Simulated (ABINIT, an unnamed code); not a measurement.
# Cd (Cadmium): electron-phonon coupling, part 5 of 6

Aim: phonons of metallic Cd (Cadmium) and how strongly they couple to the electrons.

ABINIT 10.8.3; DFT PBE, scalar-relativistic, plane waves, PseudoDojo norm-conserving pseudopotentials.

So far. Step 7 (Dispersion): All branches are real along the path. Step 10 (Electron-phonon sums): λ sums to 0.96 on the q mesh, where the acoustic modes at Γ count as zero; the strongest single coupling, 0.56, is that of mode 2 at q = (0.3333 0.3333 0) (the Gaussian sums give totals of 0.82 and 1.1). The relaxed cell has a = 3.004, c = 5.929 Å (conventional setting).

In doubt: a PseudoDojo file used here is known to give poor structures and forces (steps 11, 12), so the values of those runs are not to be relied on.

**11. Coupling on the Fermi surface**

The same sum with Gaussians of 0.14 eV shows how far λ hangs on the way of summing.

Contents of eph.abi:

```
# electron-phonon driver
optdriver 7
eph_task 1
getwfk_filepath "nscfo_WFK"
getddb_filepath "all_DDB"
getdvdb_filepath "all_DVDB"
ddb_ngqpt 3 3 1
eph_intmeth 1
eph_fsmear 0.005
eph_fsewin 0.15
symdynmat 0
dipdip 0
dipquad 0
quadquad 0
ph_ngqpt 12 12 12
ph_nqshift 1
ph_qshift 0.0 0.0 0.0
ph_intmeth 1
ph_smear 3.0 meV
ph_ndivsm 8
ph_nqpath 8
ph_qpath 
    0.0 0.0 0.0
    0.5 0.0 0.0
    0.33333333 0.33333333 0.0
    0.0 0.0 0.0
    0.0 0.0 0.5
    0.5 0.0 0.5
    0.33333333 0.33333333 0.5
    0.0 0.0 0.5
prtphdos 0

# basis, mesh and filling
ecut 47.0
ngkpt 24 24 12
nshiftk 1
shiftk 0.0 0.0 0.0
istwfk *1
occopt 7
tsmear 0.01
nband 29
nstep 100
diemac 1000000.0
prtebands 0
prtgsr 0

# cell and atoms
acell 5.67680495 5.67680495 11.20359616
rprim 
    1.0 0.0 0.0
    -0.5 0.8660254038 0.0
    0.0 0.0 1.0
ntypat 1
znucl 48
natom 2
typat 1 1
xred 
    1/3 2/3 0.25
    2/3 1/3 0.75
pp_dirpath "./pseudo"
pseudos "Cd.upf"
```

Run with:

```bash
> OMP_NUM_THREADS=1 mpirun -n 16 abinit eph.abi > eph.log
```

eph.abo, the main output file:

```text
[banners, grids, parts of the stress and lines that vanish by symmetry left out]
- input  file    -> eph.abi
- output file    -> eph.abo
- root for input  files -> ephi
- root for output files -> epho

 Symmetries : space group P6_3/m m c (#194); Bravais hP (primitive hexag.)
================================================================================
 Values of the parameters that define the memory need of the present run
     intxc =       0    ionmov =       0      iscf =       7    lmnmax =       6
     lnmax =       6     mgfft =      72  mpssoang =       3    mqgrid =    3458
     natom =       2  nloc_mem =       1    nspden =       1   nspinor =       1
    nsppol =       1      nsym =      24    n1xccc =    2501    ntypat =       1
    occopt =       7   xclevel =       2
-    mband =          29        mffmem =           1         mkmem =          27
       mpw =        4837          nfft =       93312          nkpt =         427
================================================================================
================================================================================

--------------------------------------------------------------------------------
------------- Echo of variables that govern the present computation ------------
--------------------------------------------------------------------------------
-
- outvars: echo of selected default values
-   iomode0 =  0 , fftalg0 =312 , wfoptalg0 =  0
-
- outvars: echo of global parameters not present in the input file
-  max_nthreads =    1
-
 -outvars: echo values of preprocessed input variables --------
            acell      5.6768049500E+00  5.6768049500E+00  1.1203596160E+01 Bohr
              amu      1.12411000E+02
        ddb_ngqpt        3    3    1
           dipdip           0
          dipquad           0
             ecut      4.70000000E+01 Hartree
       eph_fsewin      1.50000000E-01 Hartree
       eph_fsmear      5.00000000E-03 Hartree
      eph_intmeth           1
-          fftalg         312
           istwfk        1    0    0    0    0    0    0    0    0    0
                         0    0    1    0    0    0    0    0    0    0
                         0    0    0    0    0    0    0    0    0    0
                         0    0    0    0    0    0    0    0    0    0
                         0    0    0    0    0    0    0    0    0    0
                       outvar_i_n : Printing only first  50 k-points.
              ixc     -101130
              kpt      0.00000000E+00  0.00000000E+00  0.00000000E+00
                       4.16666667E-02  0.00000000E+00  0.00000000E+00
                       8.33333333E-02  0.00000000E+00  0.00000000E+00
                       1.25000000E-01  0.00000000E+00  0.00000000E+00
                       [...]
                       outvar_i_n : Printing only first  50 k-points.
         kptrlatt       24    0    0      0   24    0      0    0   12
          kptrlen      1.34443154E+02
P           mkmem          27
            natom           2
            nband          29
            ngfft          36      36      72
             nkpt         427
            nstep         100
             nsym          24
           ntypat           1
              occ      2.000000  2.000000  2.000000  2.000000  2.000000  2.000000
                       2.000000  2.000000  2.000000  2.000000  2.000000  2.000000
                       2.000000  2.000000  2.000000  2.000000  2.000000  2.000000
                       2.000000  2.000000  0.000000  0.000000  0.000000  0.000000
                       [...]
                       prtocc : prtvol=0, do not print more k-points.
           occopt           7
        optdriver           7
       ph_intmeth        1
        ph_ndivsm           8
         ph_ngqpt       12   12   12
        ph_nqpath           8
         ph_smear      1.10247967E-04 Hartree
        prtebands           0
           prtgsr           0
         prtphdos           0
         quadquad           0
            rprim      1.0000000000E+00  0.0000000000E+00  0.0000000000E+00
                      -5.0000000000E-01  8.6602540380E-01  0.0000000000E+00
                       0.0000000000E+00  0.0000000000E+00  1.0000000000E+00
          spgroup         194
        symdynmat        0
           symrel      1  0  0   0  1  0   0  0  1      -1  0  0   0 -1  0   0  0 -1
                       0  1  0   1  0  0   0  0  1       0 -1  0  -1  0  0   0  0 -1
                       1  1  0  -1  0  0   0  0  1      -1 -1  0   1  0  0   0  0 -1
                      -1  0  0   1  1  0   0  0  1       1  0  0  -1 -1  0   0  0 -1
                       [...]
            tnons      0.0000000  0.0000000  0.0000000     0.0000000  0.0000000  0.0000000
                       0.0000000  0.0000000  0.5000000     0.0000000  0.0000000  0.5000000
                       0.0000000  0.0000000  0.5000000     0.0000000  0.0000000  0.5000000
                       0.0000000  0.0000000  0.0000000     0.0000000  0.0000000  0.0000000
                       [...]
            typat      1  1
              wtk        0.00014    0.00087    0.00087    0.00087    0.00087    0.00087
                         0.00087    0.00087    0.00087    0.00087    0.00087    0.00087
                         0.00043    0.00087    0.00174    0.00174    0.00174    0.00174
                         0.00174    0.00174    0.00174    0.00174    0.00174    0.00174
                       [...]
                       outvars : Printing only first  50 k-points.
           xangst     -5.5585828685E-17  1.7343808826E+00  1.4821719410E+00
                       1.5020179041E+00  8.6719044129E-01  4.4465158230E+00
            xcart     -1.0504199270E-16  3.2775048661E+00  2.8008990400E+00
                       2.8384024750E+00  1.6387524330E+00  8.4026971200E+00
             xred      3.3333333333E-01  6.6666666667E-01  2.5000000000E-01
                       6.6666666667E-01  3.3333333333E-01  7.5000000000E-01
            znucl       48.00000

================================================================================

 chkinp: Checking input parameters for consistency.

================================================================================
== DATASET  1 ==================================================================
-   mpi_nproc: 16, omp_nthreads: 1 (-1 if OMP is not activated)

--- !DatasetInfo
iteration_state: {dtset: 1, }
dimensions: {natom: 2, nkpt: 427, mband: 29, nsppol: 1, nspinor: 1, nspden: 1, mpw: 4837, }
cutoff_energies: {ecut:  47.0, pawecutdg:  -1.0, }
electrons: {nelect:   4.00000000E+01, charge:   0.00000000E+00, occopt:   7.00000000E+00, tsmear:   1.00000000E-02, }
meta: {optdriver: 7, eph_task: 1, }
...

 mkfilename: getwfk from: nscfo_WFK

 mkfilename: getddb from: all_DDB

 mkfilename: getdvdb from: all_DVDB

- Reading GS states from WFK file: nscfo_WFK
- Reading DDB from file: all_DDB
- Reading DVDB from file: all_DVDB

  ==== Info on the Cryst% object ====
 Real(R)+Recip(G) space primitive vectors, cartesian coordinates (Bohr,Bohr^-1):
 R(1)=  5.6768050  0.0000000  0.0000000  G(1)=  0.1761554  0.1017034  0.0000000
 R(2)= -2.8384025  4.9162573  0.0000000  G(2)=  0.0000000  0.2034068  0.0000000
 R(3)=  0.0000000  0.0000000 11.2035962  G(3)=  0.0000000  0.0000000  0.0892571
 Unit cell volume ucvol=  3.1267706E+02 bohr^3
 Angles (23,13,12)=  9.00000000E+01  9.00000000E+01  1.20000000E+02 degrees
 Time-reversal symmetry is present
 Reduced atomic positions [iatom, xred, symbol]:
    1)    0.3333333  0.6666667  0.2500000  Cd
    2)    0.6666667  0.3333333  0.7500000  Cd

 DDB file with 3 blocks has been read.
- Cannot find dielectric tensor and Born effective charges in DDB file: all_DDB
 Values initialized with zeros.
- Cannot find quadrupole tensor in DDB file: all_DDB
 Values initialized with zeros.
       Homogeneous q point set in the B.Z.
 Grid q points  :        9
  1)   0.00000000E+00  0.00000000E+00  0.00000000E+00
  2)   3.33333333E-01  0.00000000E+00  0.00000000E+00
  3)  -3.33333333E-01  0.00000000E+00  0.00000000E+00
  4)   0.00000000E+00  3.33333333E-01  0.00000000E+00
  5)   3.33333333E-01  3.33333333E-01  0.00000000E+00
  6)  -3.33333333E-01  3.33333333E-01  0.00000000E+00
  7)   0.00000000E+00 -3.33333333E-01  0.00000000E+00
  8)   3.33333333E-01 -3.33333333E-01  0.00000000E+00
  9)  -3.33333333E-01 -3.33333333E-01  0.00000000E+00

 The interatomic forces have been obtained

--- Pseudopotential description ------------------------------------------------
- pspini: atom type   1  psp file is ./pseudo/Cd.upf

   1.85316290E+03                                ecore*ucvol(ha*bohr**3)
--------------------------------------------------------------------------------

 Linear tetrahedron method.
 Mesh step:  10.0 (meV) with npts: 13456
 From emin: ***** to emax:  31.6 (eV)
 Number of k-points in the IBZ: 427
 Fermi level:   9.48563167E+00 (eV)
 Total electron DOS at Fermi level in states/eV:   5.18362109E-01
 Total number of electrons at eF:   40.0

- Writing electron DOS to file: epho_EDOS

 ==== Fermi surface info ====
 FS integration done with gaussian method and broadening:  0.1 (meV)
 Total number of k-points in the full mesh: 6912
 For spin: 1
    Number of BZ k-points close to the Fermi surface: 6768 [ 97.9 %]
    Maximum number of bands crossing the Fermi level: 6
    min band: 19
    Max band: 24

 q-point =    0.000000E+00    0.000000E+00    0.000000E+00
 Mode number    Frequency (Ha)  Linewidth (Ha)  Lambda(q,n)
    1        0.000000E+00    0.000000E+00    0.000000E+00
    2        0.000000E+00    0.000000E+00    0.000000E+00
    3        0.000000E+00    0.000000E+00    0.000000E+00
    4        1.318644E-04    1.251619E-07    1.624364E-01
    5        1.318644E-04    1.251626E-07    1.624373E-01
    6        3.557703E-04    2.676017E-08    4.771069E-03

 q-point =    3.333333E-01    0.000000E+00    0.000000E+00
 Mode number    Frequency (Ha)  Linewidth (Ha)  Lambda(q,n)
    1        7.198252E-05    6.223279E-08    2.710388E-01
    2        2.438604E-04    1.159940E-07    4.401689E-02
    3        2.740236E-04    1.263449E-08    3.797064E-03
    4        2.815488E-04    1.189877E-08    3.387356E-03
    5        5.539239E-04    3.463977E-07    2.547657E-02
    6        5.701683E-04    5.159161E-07    3.581287E-02

 q-point =    3.333333E-01    3.333333E-01    0.000000E+00
 Mode number    Frequency (Ha)  Linewidth (Ha)  Lambda(q,n)
    1        1.159395E-04    5.286538E-07    8.875129E-01
    2        1.159395E-04    5.286538E-07    8.875128E-01
    3        5.096265E-04    7.170659E-07    6.230476E-02
    4        5.366743E-04    2.360850E-06    1.849750E-01
    5        5.366743E-04    2.360849E-06    1.849749E-01
    6        5.438471E-04    1.987848E-06    1.516686E-01

 lambda=   0.8165

== END DATASET(S) ==============================================================
================================================================================

 -outvars: echo values of variables after computation
            acell      5.6768049500E+00  5.6768049500E+00  1.1203596160E+01 Bohr
           etotal      0.0000000000E+00
            fcart      0.0000000000E+00  0.0000000000E+00  0.0000000000E+00
           strten      0.0000000000E+00  0.0000000000E+00  0.0000000000E+00
================================================================================
```

Numbers from this step:

```yaml
electron_phonon_coupling_constant: 0.8165
logarithmic_mean_frequency_weighted_by_the_coupling: 47.2 K
```

Couplings of single modes at the solved wavevectors; frequencies and widths converted from Hartree. Mode couplings:

```csv
q (fractions),mode,frequency (cm⁻¹),lambda,linewidth (GHz)
0 0 0,4,28.9,0.1624,0.82
0 0 0,5,28.9,0.1624,0.82
0 0 0,6,78.1,0.0048,0.18
0.3333 0 0,1,15.8,0.271,0.41
0.3333 0 0,2,53.5,0.044,0.76
0.3333 0 0,3,60.1,0.0038,0.08
0.3333 0 0,4,61.8,0.0034,0.08
0.3333 0 0,5,121.6,0.0255,2.28
0.3333 0 0,6,125.1,0.0358,3.39
0.3333 0.3333 0,1,25.4,0.8875,3.48
0.3333 0.3333 0,2,25.4,0.8875,3.48
0.3333 0.3333 0,3,111.9,0.0623,4.72
0.3333 0.3333 0,4,117.8,0.185,15.53
0.3333 0.3333 0,5,117.8,0.185,15.53
0.3333 0.3333 0,6,119.4,0.1517,13.08
```

The run also writes an interpolated α²F; it is smeared by 3 meV, which distorts soft spectra, and is not used here.

λ sums to 0.82 on the q mesh, where the acoustic modes at Γ count as zero, against 0.96 by tetrahedra; the strongest single coupling, 0.89, is that of mode 1 at q = (0.3333 0.3333 0).

**12. Coupling on the Fermi surface**

The same sum with Gaussians of 0.27 eV shows how far λ hangs on the way of summing.

Changes to eph.abi since step 11:

```diff
@@ -8,3 +8,3 @@
 eph_intmeth 1
-eph_fsmear 0.005
+eph_fsmear 0.01
 eph_fsewin 0.15
```

eph.abo, the main output file:

```text
[banners, grids, parts of the stress and lines that vanish by symmetry left out]
- input  file    -> eph.abi
- output file    -> eph.abo
- root for input  files -> ephi
[...]
Symmetries : space group P6_3/m m c (#194); Bravais hP (primitive hexag.)
[...]
mpw =        4837          nfft =       93312          nkpt =         427
[...]
== DATASET  1 ==================================================================
[...]
cutoff_energies: {ecut:  47.0, pawecutdg:  -1.0, }
[...]
Total number of k-points in the full mesh: 6912
[...]
lambda=   1.0756
[...]
fcart      0.0000000000E+00  0.0000000000E+00  0.0000000000E+00
           strten      0.0000000000E+00  0.0000000000E+00  0.0000000000E+00
================================================================================

[key lines of the parts left out:]
Fermi level:   9.48563167E+00 (eV)
```

This step gave:

- electron-phonon coupling constant: 1.076
- logarithmic mean frequency weighted by the coupling: 40.8 K

Couplings of single modes at the solved wavevectors; frequencies and widths converted from Hartree. Mode couplings:

```csv
q (fractions),mode,frequency (cm⁻¹),lambda,linewidth (GHz)
0 0 0,4,28.9,0.1363,0.69
0 0 0,5,28.9,0.1363,0.69
0 0 0,6,78.1,0.0383,1.41
0.3333 0 0,1,15.8,0.6648,1
0.3333 0 0,2,53.5,0.2467,4.28
0.3333 0 0,3,60.1,0.0071,0.16
0.3333 0 0,4,61.8,0.0095,0.22
0.3333 0 0,5,121.6,0.031,2.77
0.3333 0 0,6,125.1,0.0313,2.97
0.3333 0.3333 0,1,25.4,0.6767,2.65
0.3333 0.3333 0,2,25.4,0.6767,2.65
0.3333 0.3333 0,3,111.9,0.0496,3.76
0.3333 0.3333 0,4,117.8,0.1142,9.59
0.3333 0.3333 0,5,117.8,0.1142,9.59
0.3333 0.3333 0,6,119.4,0.0824,7.11
```

The run also writes an interpolated α²F; it is smeared by 3 meV, which distorts soft spectra, and is not used here.

λ sums to 1.1 on the q mesh, where the acoustic modes at Γ count as zero, against 0.96 by tetrahedra; the strongest single coupling, 0.68, is that of mode 1 at q = (0.3333 0.3333 0).

**13. The ways of summing compared**

On a dense enough mesh, tetrahedra and narrow Gaussians give the same coupling.

λ by way of summing:

```csv
Fermi-surface sums,lambda (q mesh),ω_log (K)
tetrahedra,0.9569,48
Gaussian 0.005 Ha,0.8165,47.2
Gaussian 0.01 Ha,1.076,40.8
```

An estimate of Tc was made after this but is left out: it hangs exponentially on λ, which these sums or this cell don't settle.

On the q mesh λ spans 0.82 to 1.1, so the value hangs on the way of summing and is not settled.

(Continued in part 6 of 6.)

[Host names and launcher messages were left out of these logs when they were recorded.]

[Logs are printed without paths, hosts, clocks, repeated set-up lines and the standing remarks that a program may print on its own settings, such as how far it seeks lower states.]

[Hosts, paths, dates, database ids (printed as entryN), source tags and the programs' standing remarks are cut or masked in the printed files.]
